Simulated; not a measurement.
# SiO2 (Ima2): the gap up the ladder of methods

What gap does each level of theory give for SiO2 (Ima2), and in what time?

Program: an electronic-structure code. Level of theory: density functionals, hybrids and G0W0, plane waves, PAW. Results are calculated unless marked as measured.

This is a report of a sequence of runs, with most program output left out.

In doubt: masses and optical values from hybrid runs of this build are listed as unsure (steps 7, 8), which bears on the screening that GW takes from such a start.

### Step 1. The structure

It takes space group Ima2 (No. 46, orthorhombic). Conventional cell: a = 10.217 Å, b = 7.958 Å, c = 4.957 Å, α = 90.00°, β = 90.00°, γ = 90.00°. Nearest to Si lie 4 O at 1.61 to 1.62 Å. O has 2 Si at 1.62 Å nearest. Nearest to O lie 2 Si at 1.62 Å. Nearest to O lie 2 Si at 1.61 Å. Farther neighbours and most contacts between anions are not listed.

The cell and positions come from the Crystallography Open Database and are kept as given unless a step says otherwise.

The logs state that the PAW files were generated under PBE.

### Step 2. LDA on the 6×6×6 mesh

Levels along a band path and on the mesh show where this functional puts the band edges.

This step: DFT, LDA, plane waves, PAW; PAW set soft_1.

Contents of input.yaml:

```yaml
crystal:
  lattice:
    - [-5.1085, 3.97895, 2.47825]
    - [5.1085, -3.97895, 2.47825]
    - [5.1085, 3.97895, -2.47825]
  atoms:
    - { symbol: Si, position: [0.8566, 0.60183, 0.45843] }
    - { symbol: Si, position: [0.1434, 0.39817, 0.54157] }
    - { symbol: Si, position: [0.8566, 0.89817, 0.75477] }
    - { symbol: Si, position: [0.1434, 0.10183, 0.24523] }
    - { symbol: O, position: [0.87536, 0.7641, 0.26992] }
    - { symbol: O, position: [0.49418, 0.60544, 0.73008] }
    - { symbol: O, position: [0.87536, 0.10544, 0.61126] }
    - { symbol: O, position: [0.49418, 0.2641, 0.38874] }
    - { symbol: O, position: [0.9661, 0.79157, 0.67453] }
    - { symbol: O, position: [0.11704, 0.29157, 0.32547] }
    - { symbol: O, position: [0.09431, 0.59431, 0.5] }
    - { symbol: O, position: [0.09431, 0.09431, 0.0] }
kpoints:
  mp_grid: { grid: [6, 6, 6] }
  band_path:
    path:
      - [[0.0, 0.0, 0.0], [0.5, -0.5, -0.5], [0.59833332, -0.59833332, -0.40166668]]
      - [[0.40166668, -0.40166668, 0.40166668], [0.0, 0.0, 0.0], [-0.30883604, -0.30883604, 0.30883604]]
      - [[0.30883604, -0.69116396, -0.30883604], [0.5, -0.5, -0.5]]
      - [[0.0, 0.0, 0.0], [0.0, -0.5, 0.0], [0.25, -0.75, 0.25], [0.0, -0.5, 0.5], [0.0, 0.0, 0.0], [0.5, -0.5, 0.0], [0.25, -0.75, 0.25]]
    npoints: 10
hamiltonian:
  xc: lda
  pseudopotentials: { kind: paw, paw: { folder: soft_1 }, xc_functional: pbe }
scf:
  occupations: { method: fermi_dirac, width: 0.02 }
  n_extra_bands: 8
output:
  eigenvalues: true
  forces: true
  stress: true
  write_density: true
  write_potential: true
  elf: true
  volumetric_format: npy
```

Started as:

```console
dft run input.yaml --threads 3 --pin off --max-ram 92160MiB --backend cuda --events-out ev --progress --plain --runs-dir out --devices 1 --max-vram 13GiB
```

Elapsed: 18 s, on 1 × NVIDIA H100 80GB HBM3 (shared by 6 runs) with 3 threads of AMD EPYC 7R13 (Zen 3), shared host; peak memory 1.1 GiB.

This step gave:

```yaml
pressure: -2.180 GPa
filled_bands: 32
gap: 5.628 eV
valence_top_at: S
conduction_bottom_at: Γ
least_direct_gap: 5.912 eV
```

Over mesh and path the gap is 5.628 eV, from k = (0.000, -0.500, 0.500) to k = Γ. The least direct gap found is 5.912 eV, at k = Γ.

### Step 3. r2SCAN on the 6×6×6 mesh

r2SCAN is a meta-GGA: it depends on the kinetic-energy density as well as on the density and its gradient.

This step: DFT, r2SCAN, plane waves, PAW; PAW set soft_1.

Contents of input.yaml:

```yaml
crystal:
  lattice:
    - [-5.1085, 3.97895, 2.47825]
    - [5.1085, -3.97895, 2.47825]
    - [5.1085, 3.97895, -2.47825]
  atoms:
    - { symbol: Si, position: [0.8566, 0.60183, 0.45843] }
    - { symbol: Si, position: [0.1434, 0.39817, 0.54157] }
    - { symbol: Si, position: [0.8566, 0.89817, 0.75477] }
    - { symbol: Si, position: [0.1434, 0.10183, 0.24523] }
    - { symbol: O, position: [0.87536, 0.7641, 0.26992] }
    - { symbol: O, position: [0.49418, 0.60544, 0.73008] }
    - { symbol: O, position: [0.87536, 0.10544, 0.61126] }
    - { symbol: O, position: [0.49418, 0.2641, 0.38874] }
    - { symbol: O, position: [0.9661, 0.79157, 0.67453] }
    - { symbol: O, position: [0.11704, 0.29157, 0.32547] }
    - { symbol: O, position: [0.09431, 0.59431, 0.5] }
    - { symbol: O, position: [0.09431, 0.09431, 0.0] }
kpoints:
  mp_grid: { grid: [6, 6, 6] }
  band_path:
    path:
      - [0.0, 0.0, 0.0]
      - [0.5, -0.5, -0.5]
      - [0.59833332, -0.59833332, -0.40166668]
      - [0.40166668, -0.40166668, 0.40166668]
      - [-0.30883604, -0.30883604, 0.30883604]
      - [0.30883604, -0.69116396, -0.30883604]
      - [0.0, -0.5, 0.0]
      - [0.25, -0.75, 0.25]
      - [0.0, -0.5, 0.5]
    npoints: 1
hamiltonian:
  xc: r2scan
  pseudopotentials: { kind: paw, paw: { folder: soft_1 } }
scf:
  occupations: { method: fixed }
  n_extra_bands: 8
output:
  eigenvalues: true
  forces: true
  stress: true
```

Wall time 17 s (1 × NVIDIA H100 80GB HBM3 (shared by 6 runs) with 3 threads); peak memory 1.4 GiB; 20 s of CPU time.

This step gave:

```yaml
pressure: -0.8822 GPa
gap: 6.474 eV
valence_top_at: k = (0.000, -0.500, 0.500)
conduction_bottom_at: Γ
least_direct_gap: 6.754 eV
```

Over mesh and listed points the gap is 6.474 eV, from k = (0.000, -0.500, 0.500) to k = Γ. The least direct gap found is 6.754 eV, at k = Γ. r2SCAN against LDA: 6.474 − 5.628 = +0.846 eV. The runs also differ in plane-wave cutoff (420 eV and 500 eV), so how much of this comes from the functional alone is not known.

### Step 4. HSE06 on the 4×4×4 mesh

HSE06 mixes in a quarter of exact exchange at short range.

This step: DFT, HSE06, plane waves, PAW; PAW set soft_1.

Edit input.yaml of step 3 so:

```diff
@@ -19,3 +19,3 @@
 kpoints:
-  mp_grid: { grid: [6, 6, 6] }
+  mp_grid: { grid: [4, 4, 4] }
   band_path:
@@ -33,3 +33,3 @@
 hamiltonian:
-  xc: r2scan
+  xc: hse06
   pseudopotentials: { kind: paw, paw: { folder: soft_1 } }
@@ -40,3 +40 @@
   eigenvalues: true
-  forces: true
-  stress: true
```

Wall time 70 s (1 × NVIDIA H100 80GB HBM3 (shared by 6 runs) with 3 threads); peak memory 1.7 GiB.

Numbers from this step:

- gap: 7.490 eV
- valence top at: k = (0.000, -0.500, 0.500)
- conduction bottom at: Γ
- least direct gap: 7.782 eV
- exact-exchange fraction: 0.25

Over mesh and listed points the gap is 7.490 eV, from k = (0.000, -0.500, 0.500) to k = Γ. The least direct gap found is 7.782 eV, at k = Γ. HSE06 against LDA: 7.490 − 5.628 = +1.862 eV. The runs also differ in mesh (6×6×6 and 4×4×4), so how much of this comes from the functional alone is not known.

### Step 5. PBE0 on the 4×4×4 mesh

PBE0 mixes in a quarter of exact exchange at all distances.

This step: DFT, PBE0, plane waves, PAW; PAW set soft_1.

Edit input.yaml of step 4 so:

```diff
@@ -33,3 +33,3 @@
 hamiltonian:
-  xc: hse06
+  xc: pbe0
   pseudopotentials: { kind: paw, paw: { folder: soft_1 } }
```

Elapsed: 49 s, on 1 × NVIDIA H100 80GB HBM3 (shared by 6 runs) with 3 threads; peak memory 1.7 GiB.

This step gave:

- gap: 8.256 eV
- valence top at: k = (0.000, -0.500, 0.500)
- conduction bottom at: Γ
- least direct gap: 8.550 eV
- exact-exchange fraction: 0.25

Over mesh and listed points the gap is 8.256 eV, from k = (0.000, -0.500, 0.500) to k = Γ. The least direct gap found is 8.550 eV, at k = Γ. PBE0 against HSE06: 8.256 − 7.490 = +0.766 eV, with the same mesh, files and cutoff, and both edges at the same k points.

### Step 6. G0W0@LDA, 4×4×4 mesh, 1014 empty bands, screening to 170 eV, PAW set soft_1 files

G0W0 replaces the xc potential by a self-energy built once from the orbitals of the start. Levels are corrected in the window of bands that the input names, at points of the mesh.

This step: G0W0 on LDA, plane waves, PAW; PAW set soft_1.

Edit input.yaml of step 5 so:

```diff
@@ -20,21 +20,12 @@
   mp_grid: { grid: [4, 4, 4] }
-  band_path:
-    path:
-      - [0.0, 0.0, 0.0]
-      - [0.5, -0.5, -0.5]
-      - [0.59833332, -0.59833332, -0.40166668]
-      - [0.40166668, -0.40166668, 0.40166668]
-      - [-0.30883604, -0.30883604, 0.30883604]
-      - [0.30883604, -0.69116396, -0.30883604]
-      - [0.0, -0.5, 0.0]
-      - [0.25, -0.75, 0.25]
-      - [0.0, -0.5, 0.5]
-    npoints: 1
 hamiltonian:
-  xc: pbe0
-  pseudopotentials: { kind: paw, paw: { folder: soft_1 } }
+  xc: lda
+  pseudopotentials: { kind: paw, paw: { folder: soft_1 }, xc_functional: pbe }
 scf:
   occupations: { method: fixed }
-  n_extra_bands: 8
-output:
-  eigenvalues: true
+gw:
+  n_empty_bands: 1014
+  ecut_chi: 170.0
+  qp_bands: [v4, c4]
+  qp_kpoints: band_edges
+  screening: { model: contour_deformation }
```

The job ended after 4.2 min (1 × NVIDIA H100 80GB HBM3 (shared by 6 runs) with 3 threads; peak memory 5.3 GiB).

Numbers from this step:

```
bands summed                                    : 1046
RPA ε∞ on this mesh (eigenvalues)               : 1.965, 2.025, 2.060
plane waves in the screening matrix             : 1007
G0W0 gap over the corrected points              : 8.927 eV
k of the valence top                            : 0, -0.5, -0.5
k of the conduction bottom                      : 0, 0, 0
starting gap on the mesh                        : 5.628 eV
Z at the valence top                            : 0.8031
Z at the conduction bottom                      : 0.8776
least direct G0W0 gap over the corrected points : 9.248 eV
```

Over all 18 irreducible mesh points the G0W0 gap is 8.927 eV, from k = (0.000, -0.500, -0.500) to k = Γ. The LDA gap of this run on the mesh is 5.628 eV. The two states that bound the G0W0 gap lie that far apart at the start, so the correction of the gap is 8.927 − 5.628 = +3.299 eV.

### Step 7. G0W0@HSE06, 4×4×4 mesh, 471 empty bands, screening to 102 eV, PAW set soft_1 files

This step: G0W0 on HSE06, plane waves, PAW; PAW set soft_1.

Edit input.yaml of step 6 so:

```diff
@@ -21,4 +21,4 @@
 hamiltonian:
-  xc: lda
-  pseudopotentials: { kind: paw, paw: { folder: soft_1 }, xc_functional: pbe }
+  xc: hse06
+  pseudopotentials: { kind: paw, paw: { folder: soft_1 } }
 scf:
@@ -26,4 +26,4 @@
 gw:
-  n_empty_bands: 1014
-  ecut_chi: 170.0
+  n_empty_bands: 471
+  ecut_chi: 102
   qp_bands: [v4, c4]
```

Wall time 2.9 min (1 × NVIDIA H100 80GB HBM3 (shared by 6 runs) with 3 threads); peak memory 3 GiB.

Numbers from this step:

```
bands summed                                    : 503
RPA ε∞ on this mesh (eigenvalues)               : 1.786, 1.826, 1.851
plane waves in the screening matrix             : 483
G0W0 gap over the corrected points              : 9.373 eV
k of the valence top                            : 0, -0.5, -0.5
k of the conduction bottom                      : 0, 0, 0
starting gap on the mesh                        : 7.490 eV
Z at the valence top                            : 0.8388
Z at the conduction bottom                      : 0.9056
least direct G0W0 gap over the corrected points : 9.715 eV
```

Over all 18 irreducible mesh points the G0W0 gap is 9.373 eV, from k = (0.000, -0.500, -0.500) to k = Γ. The HSE06 gap of this run on the mesh is 7.490 eV. The two states that bound the G0W0 gap lie that far apart at the start, so the correction of the gap is 9.373 − 7.490 = +1.883 eV. G0W0@HSE06 against G0W0@LDA with 503 bands (a further run, in the table below): 9.373 − 8.716 = +0.657 eV, with the same mesh, files and cutoffs, and both edges at the same k points.

### Step 8. G0W0@PBE0, 4×4×4 mesh, 471 empty bands, screening to 102 eV, PAW set soft_1 files

This step: G0W0 on PBE0, plane waves, PAW; PAW set soft_1.

Edit input.yaml of step 7 so:

```diff
@@ -21,3 +21,3 @@
 hamiltonian:
-  xc: hse06
+  xc: pbe0
   pseudopotentials: { kind: paw, paw: { folder: soft_1 } }
```

The job ended after 2.1 min (1 × NVIDIA H100 80GB HBM3 (shared by 6 runs) with 3 threads; peak memory 3 GiB).

Numbers from this step:

```
bands summed                                    : 503
RPA ε∞ on this mesh (eigenvalues)               : 1.751, 1.788, 1.812
plane waves in the screening matrix             : 483
G0W0 gap over the corrected points              : 9.571 eV
k of the valence top                            : 0, -0.5, -0.5
k of the conduction bottom                      : 0, 0, 0
starting gap on the mesh                        : 8.256 eV
Z at the valence top                            : 0.8461
Z at the conduction bottom                      : 0.9105
least direct G0W0 gap over the corrected points : 9.916 eV
```

Over all 18 irreducible mesh points the G0W0 gap is 9.571 eV, from k = (0.000, -0.500, -0.500) to k = Γ. The PBE0 gap of this run on the mesh is 8.256 eV. The two states that bound the G0W0 gap lie that far apart at the start, so the correction of the gap is 9.571 − 8.256 = +1.315 eV. G0W0@PBE0 against G0W0@HSE06 with 503 bands: 9.571 − 9.373 = +0.198 eV, with the same mesh, files and cutoffs, and both edges at the same k points.

### Step 9. Gap and time by level

Each gap is the least one over the points named; times are wall times on shared hosts, not benchmarks. A G0W0 time includes the run's own self-consistent start. Runs with listed points see these and the mesh alone, so an edge that moves elsewhere is missed. Rows marked * are further runs, not shown as steps, whose inputs differ from the G0W0 step on the same start in the columns given; solver thresholds can differ too. Symmetry makes (0.000, -0.500, 0.500) and (0.000, -0.500, -0.500) one point.

```csv
level,mesh,"files, cutoff","bands summed, screening",points,gap (eV),valence top,conduction bottom,least direct gap (eV),time
LDA,6×6×6,"soft_1 PAW, 420 eV",-,mesh and path,5.628,"(0.000, -0.500, 0.500)",Γ,5.912,18 s
r2SCAN,6×6×6,"soft_1 PAW, 500 eV",-,mesh and listed points,6.474,"(0.000, -0.500, 0.500)",Γ,6.754,17 s
HSE06,4×4×4,"soft_1 PAW, 420 eV",-,mesh and listed points,7.490,"(0.000, -0.500, 0.500)",Γ,7.782,70 s
PBE0,4×4×4,"soft_1 PAW, 420 eV",-,mesh and listed points,8.256,"(0.000, -0.500, 0.500)",Γ,8.550,49 s
G0W0@LDA*,4×4×4,"soft_1 PAW, 420 eV","198, 51 eV",all 18 irreducible mesh points,8.601,"(0.000, -0.500, -0.500)",Γ,8.937,41 s
G0W0@LDA*,4×4×4,"soft_1 PAW, 420 eV","503, 102 eV",all 18 irreducible mesh points,8.716,"(0.000, -0.500, -0.500)",Γ,9.048,66 s
G0W0@LDA,4×4×4,"soft_1 PAW, 420 eV","1046, 170 eV",all 18 irreducible mesh points,8.927,"(0.000, -0.500, -0.500)",Γ,9.248,4.2 min
G0W0@LDA*,2×2×2,"soft_1 PAW, 420 eV","503, 102 eV",all 5 irreducible mesh points,8.754,"(0.000, -0.500, -0.500)",Γ,9.088,18 s
G0W0@HSE06,4×4×4,"soft_1 PAW, 420 eV","503, 102 eV",all 18 irreducible mesh points,9.373,"(0.000, -0.500, -0.500)",Γ,9.715,2.9 min
G0W0@PBE0,4×4×4,"soft_1 PAW, 420 eV","503, 102 eV",all 18 irreducible mesh points,9.571,"(0.000, -0.500, -0.500)",Γ,9.916,2.1 min
```

### Step 10. Summary of results

| Property | Result |
| --- | --- |
| LDA, over mesh and path | 5.628 eV |
| r2SCAN, over mesh and listed points | 6.474 eV |
| HSE06, over mesh and listed points | 7.490 eV |
| PBE0, over mesh and listed points | 8.256 eV |
| G0W0@LDA (1046 bands, 4×4×4), over all 18 irreducible mesh points | 8.927 eV |
| G0W0@HSE06, over all 18 irreducible mesh points | 9.373 eV |
| G0W0@PBE0, over all 18 irreducible mesh points | 9.571 eV |
| known limits | finite bands, screening cutoff and k mesh; no spin-orbit coupling in G0W0 |

**Reading.** The rows run from 5.628 eV (LDA) to 9.571 eV (G0W0@PBE0). They differ in mesh, plane-wave cutoff, bands and screening cutoff of G0W0 and the points over which the gap was sought as well as in level, so only pairs that share these are like for like. PBE0 against HSE06: 8.256 − 7.490 = +0.766 eV, with the same mesh, files and cutoff, and both edges at the same k points. G0W0@HSE06 against G0W0@LDA with 503 bands: 9.373 − 8.716 = +0.657 eV, with the same mesh, files and cutoffs, and both edges at the same k points. G0W0@PBE0 against G0W0@HSE06 with 503 bands: 9.571 − 9.373 = +0.198 eV, with the same mesh, files and cutoffs, and both edges at the same k points. G0W0@LDA (1046 bands, 4×4×4) moves the gap of its own start on the mesh by 8.927 − 5.628 = +3.299 eV, between the same two levels. Both edges that LDA shows over mesh and path lie at k points where levels were corrected. Levels at other points were not corrected, so a lower G0W0 gap elsewhere in the zone is not ruled out. G0W0@HSE06 moves the gap of its own start on the mesh by 9.373 − 7.490 = +1.883 eV, between the same two levels. Both edges that HSE06 shows over mesh and listed points lie at k points where levels were corrected. Levels at other points were not corrected, so a lower G0W0 gap elsewhere in the zone is not ruled out. G0W0@PBE0 moves the gap of its own start on the mesh by 9.571 − 8.256 = +1.315 eV, between the same two levels. Both edges that PBE0 shows over mesh and listed points lie at k points where levels were corrected. Levels at other points were not corrected, so a lower G0W0 gap elsewhere in the zone is not ruled out. For G0W0@LDA: from 198 bands and 51 eV to 1046 bands and 170 eV the gap moves by 8.927 − 8.601 = +0.326 eV (rung by rung 8.601, 8.716, 8.927 eV); bands and screening cutoff rise together, so their parts are not told apart. A line in one over the bands through the two highest rungs gives 8.927 + (8.927 − 8.716) × 503 / (1046 − 503) = 9.122 eV, and through the pair below 8.716 + (8.716 − 8.601) × 198 / (503 − 198) = 8.791 eV. The two differ by 0.331 eV, not under the 0.030 eV asked, so the law does not hold well over these rungs and the limit is not known. The other G0W0 rows are shown at one basis each (503 bands), so their distance from the limit is not known here. With the 2×2×2 mesh in place of the 4×4×4 mesh and all else as in the G0W0@LDA row with 503 bands, the gap differs by 8.754 − 8.716 = +0.038 eV, and that of the start by 5.627 − 5.628 = −0.001 eV. The G0W0 runs are scalar-relativistic. G0W0@LDA runs of this series with other atomic data on the same mesh, not shown as steps, give 8.735 eV (hard PAW, 930 eV, 503 bands, screening to 102 eV; the table's row with the same empty bands and screening cutoff has 8.716 eV); where bands and cutoffs differ too, the part of the files is not isolated.

[Paths, hosts, dates, memory and timing lines, banners, echoed tables and standing remarks are left out of the program output.]

[Logs are printed without paths, hosts, clocks, repeated set-up lines and the standing remarks that a program may print on its own settings, such as how far it seeks lower states.]

[Runs of the session that timed out or met a known fault of the program may be left out.]

[Cells called generated may have been cut or substituted from an entry of the Crystallography Open Database or the Materials Project.]

[Hosts, paths, dates, database ids (printed as entryN), source tags and the programs' standing remarks are cut or masked in the printed files.]

[Where an RPA ε∞ is given, it is that of the G0W0 mesh and is not shown converged in it. Names of k-points follow the symmetry that the program found, which can be lower than the space group named. Band edges on a path are those of the sampled points; other points can move an edge, and change direct to indirect where valleys lie close.]

[Hybrid gaps are those of their k-mesh and are not shown converged in it.]
